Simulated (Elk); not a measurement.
# CeTe2: spin-resolved bands and density of states

Aim: the bands and densities of states of CeTe2 in the lowest state of several starts.

Program: Elk 11.2.3 (patched build). Level of theory: PBE; all-electron APW+lo, Dirac cores, scalar-relativistic bands. Results are calculated unless marked as measured.

The database entry behind the starting cell differs from later determinations by our own check (an axis about 1.1 % long against later determinations), so it need not match the best structure at ambient conditions.

## Step 1: Set-up

The structure is tetragonal, space group P4/nmm (No. 129). Conventional cell: a = 4.520 Å, b = 4.520 Å, c = 9.120 Å, α = 90.00°, β = 90.00°, γ = 90.00°. Nearest to Ce lie 9 Te at 3.28 to 3.36 Å. Nearest to Te lie 4 Te at 3.20 Å and 4 Ce at 3.28 Å. Nearest to Te lie 5 Ce at 3.33 to 3.36 Å. Farther neighbours and most contacts between anions are not listed.

## Step 2: Ground-state run

Bands and densities of states are read from a converged potential, so the magnetic state comes first.

This is the lowest of the starts that converged (ferro ++).

The last three numbers of an atom's line are a seed field in its sphere. It points against the wanted moment and shrinks by the factor reducebf each loop.

The input, elk.in:

```
tasks
  0
  33
  73

xctype
  20

reducebf
  0.6

epsengy
  1e-05

maxscl
  100

rgkmax
  7.0

nempty
  12

swidth
  0.003

lmaxi
  3

spinpol
  .true.

sppath
  './'

avec
  8.54156208331 0.00000000000 0.00000000000
  0.00000000000 8.54156208331 0.00000000000
  0.00000000000 0.00000000000 17.23430225659

atoms
  2
  'Ce.in'
  2
  0.5000000000 0.0000000000 0.2600000000   0.000000 0.000000 -0.075000
  0.0000000000 0.5000000000 0.7400000000   0.000000 0.000000 -0.075000
  'Te.in'
  4
  0.0000000000 0.0000000000 0.0000000000   0.000000 0.000000 0.000000
  0.5000000000 0.5000000000 0.0000000000   0.000000 0.000000 0.000000
  0.5000000000 0.0000000000 0.6250000000   0.000000 0.000000 0.000000
  0.0000000000 0.5000000000 0.3750000000   0.000000 0.000000 0.000000

ngridk
  4 4 2

plot3d
  0 0 0
  1 0 0
  0 1 0
  0 0 1
  23 23 46
```

Started as:

```
$ OMP_NUM_THREADS=2 elk
```

Numbers of over 12 decimals in the logs are rounded to 6 here.

What it wrote:

```text
Warning(gndstate): core states of species 1 leak from the muffin-tin :   0.1335654456E-03
Warning(gndstate): core states of species 2 leak from the muffin-tin :   0.4015884182E-03

--- INFO.OUT ---
┌─────────────────────────┐
│ Elk code version 11.2.3 │
└─────────────────────────┘

All units are atomic (Hartree, Bohr, etc.)

┌─────────────────────────────────────────────────┐
│ Ground-state run starting from atomic densities │
└─────────────────────────────────────────────────┘

Lattice vectors :
   8.541562083       0.000000000       0.000000000
   0.000000000       8.541562083       0.000000000
   0.000000000       0.000000000       17.23430226

Species : 1 (Ce)
 parameters loaded from : Ce.in
 name : cerium
 nuclear charge    :   -58.00000000
 electronic charge :    58.00000000
 atomic mass :    255415.8431
 muffin-tin radius :    2.800000000
 number of radial points in muffin-tin :   1393
 inner part over the whole radius :   0.9900370278E-02
 number on inner part of muffin-tin    :    996
 approximate nuclear radius :   0.9281611070E-04
 number of mesh points to nuclear radius :    506
 atomic positions (lattice), magnetic fields (Cartesian) :
  1 :   0.25000000  0.25000000  0.26000000    0.00000000  0.00000000 -0.07500000
  2 :  -0.25000000 -0.25000000 -0.26000000    0.00000000  0.00000000 -0.07500000

Species : 2 (Te)
 parameters loaded from : Te.in
 name : tellurium
 nuclear charge    :   -52.00000000
 electronic charge :    52.00000000
 atomic mass :    232600.5708
 muffin-tin radius :    2.600000000
 number of radial points in muffin-tin :   1193
 inner part over the whole radius :   0.9992174838E-02
 number on inner part of muffin-tin    :    851
 approximate nuclear radius :   0.8944870508E-04
 number of mesh points to nuclear radius :    430
 atomic positions (lattice), magnetic fields (Cartesian) :
  1 :  -0.25000000  0.25000000  0.00000000    0.00000000  0.00000000  0.00000000
  2 :   0.25000000 -0.25000000  0.00000000    0.00000000  0.00000000  0.00000000
  3 :   0.25000000  0.25000000 -0.37500000    0.00000000  0.00000000  0.00000000
  4 :  -0.25000000 -0.25000000  0.37500000    0.00000000  0.00000000  0.00000000

Total number of atoms per unit cell :    6
Total muffin-tin volume :    478.3933517
 ratio of muffin-tin to unit cell volume :   0.3804668533

Spin treatment :
 spin-polarised
 global magnetic field (Cartesian) :    0.000000000       0.000000000       0.000000000
 collinear magnetisation in z-direction

Number of Bravais lattice symmetries :   16
Number of crystal symmetries         :   16
Crystal has inversion symmetry
Real symmetric eigensolver will be used

k-point grid :      4     4     2
k-point offset :    0.000000000       0.000000000       0.000000000
k-point set is reduced with full crystal symmetry group
Total number of k-points :       12

Muffin-tin radius times maximum |G+k| :    7.000000000
 using average radius
Maximum |G+k| for APW functions       :    2.625000000
Maximum (1/2)|G+k|²                   :    3.445312500
Maximum |G| for potential and density :    12.00000000
Constant for pseudocharge density :    8
 order of it for each species :   15  15
 order of it for pair densities of each species (exact exchange by exxq0 0: 15) :   11   9
Radial integration step length :    1

G-vector grid sizes :     35    35    70
Number of G-vectors :    36693

Maximum angular momentum used for
 APW functions            :    8
 outer part of muffin-tin :    6
 inner part of muffin-tin :    3

Number of empty states         :     72
Total number of valence states :    234
Total number of core states    :    236

Third-order local-orbitals added for an l without core states : T
Total number of local-orbitals :    114

Exchange-correlation functional :     20     0     0
 Perdew-Burke-Ernzerhof, Phys. Rev. Lett. 77, 3865 (1996)
 gradient requirement :    1
 generalised gradient approximation (GGA)

Smearing type :    3
 Fermi-Dirac
Smearing width :   0.3000000000E-02
Effective electronic temperature (K) :    947.3250744

Mixing type :    3
 Broyden mixing, J. Phys. A: Math. Gen. 17, L317 (1984)

Kohn-Sham potential initialised from atomic data

┌──────────────────────────────┐
│ Self-consistent loop started │
└──────────────────────────────┘

┌─────────────────┐
│ Loop number : 1 │
└─────────────────┘

Energies :
 Fermi                       :     0.197413
 sum of occupied eigenvalues :     -27466.991118288
 electron kinetic            :      47737.192530237
 core electron kinetic       :      46957.634320727
 Coulomb                     :     -91533.591610864
 Coulomb potential           :     -73803.961182240
 nuclear-nuclear             :     -4188.7677594827
 electron-nuclear            :     -100961.41798428
 Hartree                     :      13616.594132902
 Madelung                    :     -54631.611019744
 xc potential                :     -1400.2091836461
 xc effective B-field        :    -0.18494633714497E-02
 external B-field            :      0.000000
 exchange                    :     -1105.2407840528
 correlation                 :     -17.685793083102
 electron entropic           :    -0.22644554805409E-02
 total energy                :     -44919.327922218
 (external B-field energy excluded from total)

Density of states at Fermi energy :    78.81512485
 (states/Hartree/unit cell)

Estimated indirect band gap :   0.1449711568E-02
 from k-point 7 to k-point 10
Estimated direct band gap   :   0.7755494842E-02
 at k-point 2

Charges :
 core                        :    236.0000000
 valence                     :    88.00000000
 interstitial                :    14.00238789
 muffin-tins (core leakage)
  species : 1 (Ce)
   atom 1                    :    54.43262464     (  0.1797091624E-03)
   atom 2                    :    54.43262464     (  0.1797091624E-03)
  species : 2 (Te)
   atom 1                    :    50.33058596     (  0.4121649105E-03)
   atom 2                    :    50.33058596     (  0.4121649105E-03)
   atom 3                    :    50.23559545     (  0.4089127710E-03)
   atom 4                    :    50.23559545     (  0.4089127710E-03)
 total in muffin-tins        :    309.9976121
 total calculated charge     :    323.9980531
 total charge                :    324.0000000
 error                       :   0.1946881082E-02

Moments :
 interstitial                :   0.2116284862
 muffin-tins
  species : 1 (Ce)
   atom 1                    :   0.1865771846
   atom 2                    :   0.1865771846
  species : 2 (Te)
   atom 1                    :  -0.2084585872E-01
   atom 2                    :  -0.2084585872E-01
   atom 3                    :  -0.2822299296E-01
   atom 4                    :  -0.2822299296E-01
 total in muffin-tins        :   0.2750166659
 total moment                :   0.4866451521

[... earlier loops left out ...]

┌──────────────────┐
│ Loop number : 29 │
└──────────────────┘

Energies :
 Fermi                       :     0.273818
 sum of occupied eigenvalues :     -27449.874860202
 electron kinetic            :      47773.921570223
 core electron kinetic       :      46963.078519408
 Coulomb                     :     -91567.055225303
 Coulomb potential           :     -73754.309267189
 nuclear-nuclear             :     -4188.7677594827
 electron-nuclear            :     -101078.71910614
 Hartree                     :      13700.431640316
 Madelung                    :     -54689.900591708
 xc potential                :     -1469.4690542323
 xc effective B-field        :    -0.18108971836606E-01
 external B-field            :      0.000000
 exchange                    :     -1107.7633523201
 correlation                 :     -17.712491745389
 electron entropic           :    -0.12852138627464E-01
 total energy                :     -44918.622351284
 (external B-field energy excluded from total)

Density of states at Fermi energy :    413.7637636
 (states/Hartree/unit cell)

Estimated indirect band gap :   0.1145700593E-02
 from k-point 10 to k-point 8
Estimated direct band gap   :   0.3306310219E-02
 at k-point 10

Charges :
 core                        :    236.0000000
 valence                     :    88.00000000
 interstitial                :    12.84994612
 muffin-tins (core leakage)
  species : 1 (Ce)
   atom 1                    :    55.58282283     (  0.1335654456E-03)
   atom 2                    :    55.58282283     (  0.1335654456E-03)
  species : 2 (Te)
   atom 1                    :    49.98850370     (  0.4014204783E-03)
   atom 2                    :    49.98850370     (  0.4014204783E-03)
   atom 3                    :    50.00370041     (  0.4015884182E-03)
   atom 4                    :    50.00370041     (  0.4015884182E-03)
 total in muffin-tins        :    311.1500539
 total calculated charge     :    323.9981529
 total charge                :    324.0000000
 error                       :   0.1847135139E-02

Moments :
 interstitial                :   0.9623297351E-01
 muffin-tins
  species : 1 (Ce)
   atom 1                    :   0.8526534016
   atom 2                    :   0.8526534016
  species : 2 (Te)
   atom 1                    :   0.6942986467E-02
   atom 2                    :   0.6942986467E-02
   atom 3                    :  -0.3574537798E-01
   atom 4                    :  -0.3574537798E-01
 total in muffin-tins        :    1.647702020
 total moment                :    1.743934994

┌──────────────────────────────┐
│ Self-consistent loop stopped │
└──────────────────────────────┘

Warning : core states of species 1 leak from the muffin-tin :   0.1335654456E-03

Warning : core states of species 2 leak from the muffin-tin :   0.4015884182E-03

Wrote STATE.OUT
```

The job ended after 8.8 min (2 threads of Arm Neoverse V2, shared host; peak memory 0.51 GiB; 17 min of CPU time).

Spin moment in the muffin-tin sphere by atom:

```
atom  spin moment in the muffin-tin sphere (μB)
 Ce1                                      0.853
 Ce2                                      0.853
 Te3                                      0.007
 Te4                                      0.007
 Te5                                     -0.036
 Te6                                     -0.036
```

This step gave:

- density of states at the Fermi level: 15.21 states/eV/cell
- moment between the spheres: 0.09623 μB
- magnetization: 1.744 μB
- final state: ferromagnetic

## Step 3: Bands and density of states

The potential is kept. Point names follow a standard table for this cell's lattice and can differ from other conventions. The density of states is interpolated from the levels on the mesh (so its value at the Fermi level can differ from the smeared one of the ground-state run), and the bands are solved anew along a path of special points.

elk.in, as its differences from that of step 2:

```diff
@@ -1,5 +1,5 @@
 tasks
-  0
-  33
-  73
+  10
+  20
+  15
 
@@ -44,4 +44,4 @@
   2
-  0.5000000000 0.0000000000 0.2600000000   0.000000 0.000000 -0.075000
-  0.0000000000 0.5000000000 0.7400000000   0.000000 0.000000 -0.075000
+  0.5000000000 0.0000000000 0.2600000000   0.000000 0.000000 -0.000075
+  0.0000000000 0.5000000000 0.7400000000   0.000000 0.000000 -0.000075
   'Te.in'
@@ -56,7 +56,14 @@
 
-plot3d
-  0 0 0
-  1 0 0
-  0 1 0
-  0 0 1
-  23 23 46
+wplot
+  300 60 1
+  -0.35000 0.25000
+
+plot1d
+  7 84
+  0.00000000 0.00000000 0.00000000
+  0.00000000 0.50000000 0.00000000
+  0.50000000 0.50000000 0.00000000
+  0.00000000 0.00000000 0.00000000
+  0.00000000 0.00000000 0.50000000
+  0.00000000 0.50000000 0.50000000
+  0.50000000 0.50000000 0.50000000
```

Started as:

```
$ OMP_NUM_THREADS=2 elk
```

What it wrote:

```text
┌─────────────────────────────────┐
│ Elk code version 11.2.3 started │
└─────────────────────────────────┘

Info(readinput): the functional depends on the density's gradient
 muffin-tin radial points multiplied by    2.00000
 (not where nrmtscf is given)

┌───────────────────┐
│ Current task : 10 │
└───────────────────┘

Info(findsymcrys): atomic basis shift (lattice) :
  0.7500000000      0.2500000000       0.000000000
See GEOMETRY.OUT for new atomic positions

Info(writedos):
 Total density of states written to TDOS.OUT

 Partial density of states written to PDOS_Sss_Aaaaa.OUT
 for all species and atoms

 Spin-quantisation axis :    0.000000000       0.000000000       1.000000000

 Eigenvalues of a random matrix symmetrised with the site
 symmetries in the Yₗₘ basis written to ELMIREP.OUT for all
 species and atoms. Degenerate eigenvalues correspond to
 irreducible representations of each site symmetry group

 Interstitial density of states written to IDOS.OUT

 Fermi energy is at zero in plots

 DOS units are states/Hartree/unit cell

┌───────────────────┐
│ Current task : 20 │
└───────────────────┘

Info(bandstr):
 Band structure plot written to BAND.OUT

 Fermi energy is at zero in plot

 Vertex location lines written to BANDLINES.OUT

┌───────────────────┐
│ Current task : 15 │
└───────────────────┘

Info(writelsj):
 muffin-tin L, S and J expectation values written to LSJ.OUT

┌──────────────────┐
│ Elk code stopped │
└──────────────────┘
```

Elapsed: 2 min, on 2 threads; peak memory 0.6 GiB; 3.9 min of CPU time.

Electronic bands along the path, in eV, zero at the Fermi level; # counts the bands kept:

```
          point  up #11  up #12  up #13  up #14  down #10  down #11  down #12  down #13
              Γ   -0.18    0.05    0.06    0.10     -0.44      0.07      0.43      0.44
        halfway   -0.78   -0.61    0.05    0.08     -0.82     -0.68     -0.49      0.56
              X   -1.89   -1.89    0.09    0.09     -2.15     -1.87     -1.87      0.65
        halfway   -0.20   -0.19    0.10    0.11     -1.82      0.10      0.11      0.64
              M    0.09    0.10    0.10    0.10     -1.68      0.62      0.63      0.65
0.53 of the way   -1.27    0.06    0.09    0.11     -1.39     -1.24      0.57      0.63
              Γ   -0.18    0.05    0.06    0.10     -0.44      0.07      0.43      0.44
        halfway   -0.11   -0.01    0.00    0.08     -0.99      0.20      0.38      0.38
              Z   -0.05   -0.05   -0.04    0.08     -0.94      0.33      0.34      0.46
        halfway   -0.81   -0.52    0.03    0.10     -1.42     -0.70     -0.37      0.52
              R   -1.15   -1.15    0.09    0.10     -2.00     -1.08     -1.08      0.65
        halfway   -0.20   -0.20    0.11    0.12     -1.73      0.09      0.09      0.64
              A    0.09    0.10    0.10    0.10     -1.71      0.61      0.61      0.63
```

The density of states has structure finer than the step of the table below, so its rows give means over 1 eV, whole bins alone (the curve runs from -9.52 to 6.75 eV). Peaks (eV: height): up 0.2: 48.6; down 0.7: 47.6; Ce1 f up 0.2: 22.8; Ce1 f down 0.7: 22.0; Te3 p up -4.2: 0.474, -3.6: 0.395, -3.1: 0.577, -1.8: 0.369.

Density of states against energy, zero at the Fermi level; means over each step; values in states/eV/cell:

```
energy (eV)      up    down  Ce1 f up  Ce1 f down  Te3 p up  Te3 p down
         -7       0       0         0           0         0           0
         -6  0.0827  0.0703    1.3e-4      1.0e-4    0.0182      0.0154
         -5    1.25    1.22   0.00251     0.00209     0.234       0.229
         -4    1.87    1.84   0.00619     0.00488     0.262       0.259
         -3    2.87    2.87    0.0191      0.0147     0.303       0.312
         -2    3.45    3.44    0.0734      0.0492     0.182       0.192
         -1    1.52    1.38     0.162      0.0726     0.115       0.117
          0    13.4    1.27      6.03       0.282     0.101       0.128
          1    1.84    13.8     0.378        6.09     0.169       0.125
          2    3.16    3.11    0.0739       0.170    0.0471      0.0657
          3    3.29    3.34    0.0377      0.0561     0.117       0.101
          4    3.34    3.39    0.0323      0.0422     0.138       0.132
          5    1.91    2.18    0.0145      0.0199    0.0296      0.0420
          6    1.20    1.04    0.0135      0.0133    0.0176      0.0144
```

## Step 4: What came out

```yaml
state: ferromagnetic
largest_moment: 0.853 μB
```

**Reading.** Right at the Fermi level (the table gives means over its steps) the density of states is 3.8 states/eV a cell for spin up and 1.5 for spin down. Within the window shown, the centres of the Ce1 f states of the two spins lie 0.55 eV apart, a rough measure of the splitting of the spins. The state is the lowest of the starts that converged. These are Kohn–Sham levels without spin–orbit coupling. Open f shells have many stationary orbital fillings, so the state need not be the lowest, and spin-only moments miss the orbital part. Without a U the functional spreads the 4f electrons too much, so the state and its energies are unreliable. With a GGA and lmaxo under 10 this build's totals carry angular errors that reach some ten meV an atom in oxides, so smaller differences are in doubt.

[Logs and program files are shortened in this print: banners, set-up blocks, solver, clock and traceback lines can be left out without a mark of their own.]

[Logs are printed without paths, hosts, clocks, repeated set-up lines and the standing remarks that a program may print on its own settings, such as how far it seeks lower states.]

[Hosts, paths, dates, database ids (printed as entryN), source tags and the programs' standing remarks are cut or masked in the printed files.]

[Where a cell is said to come from a database of computed structures, the database is the Materials Project.]
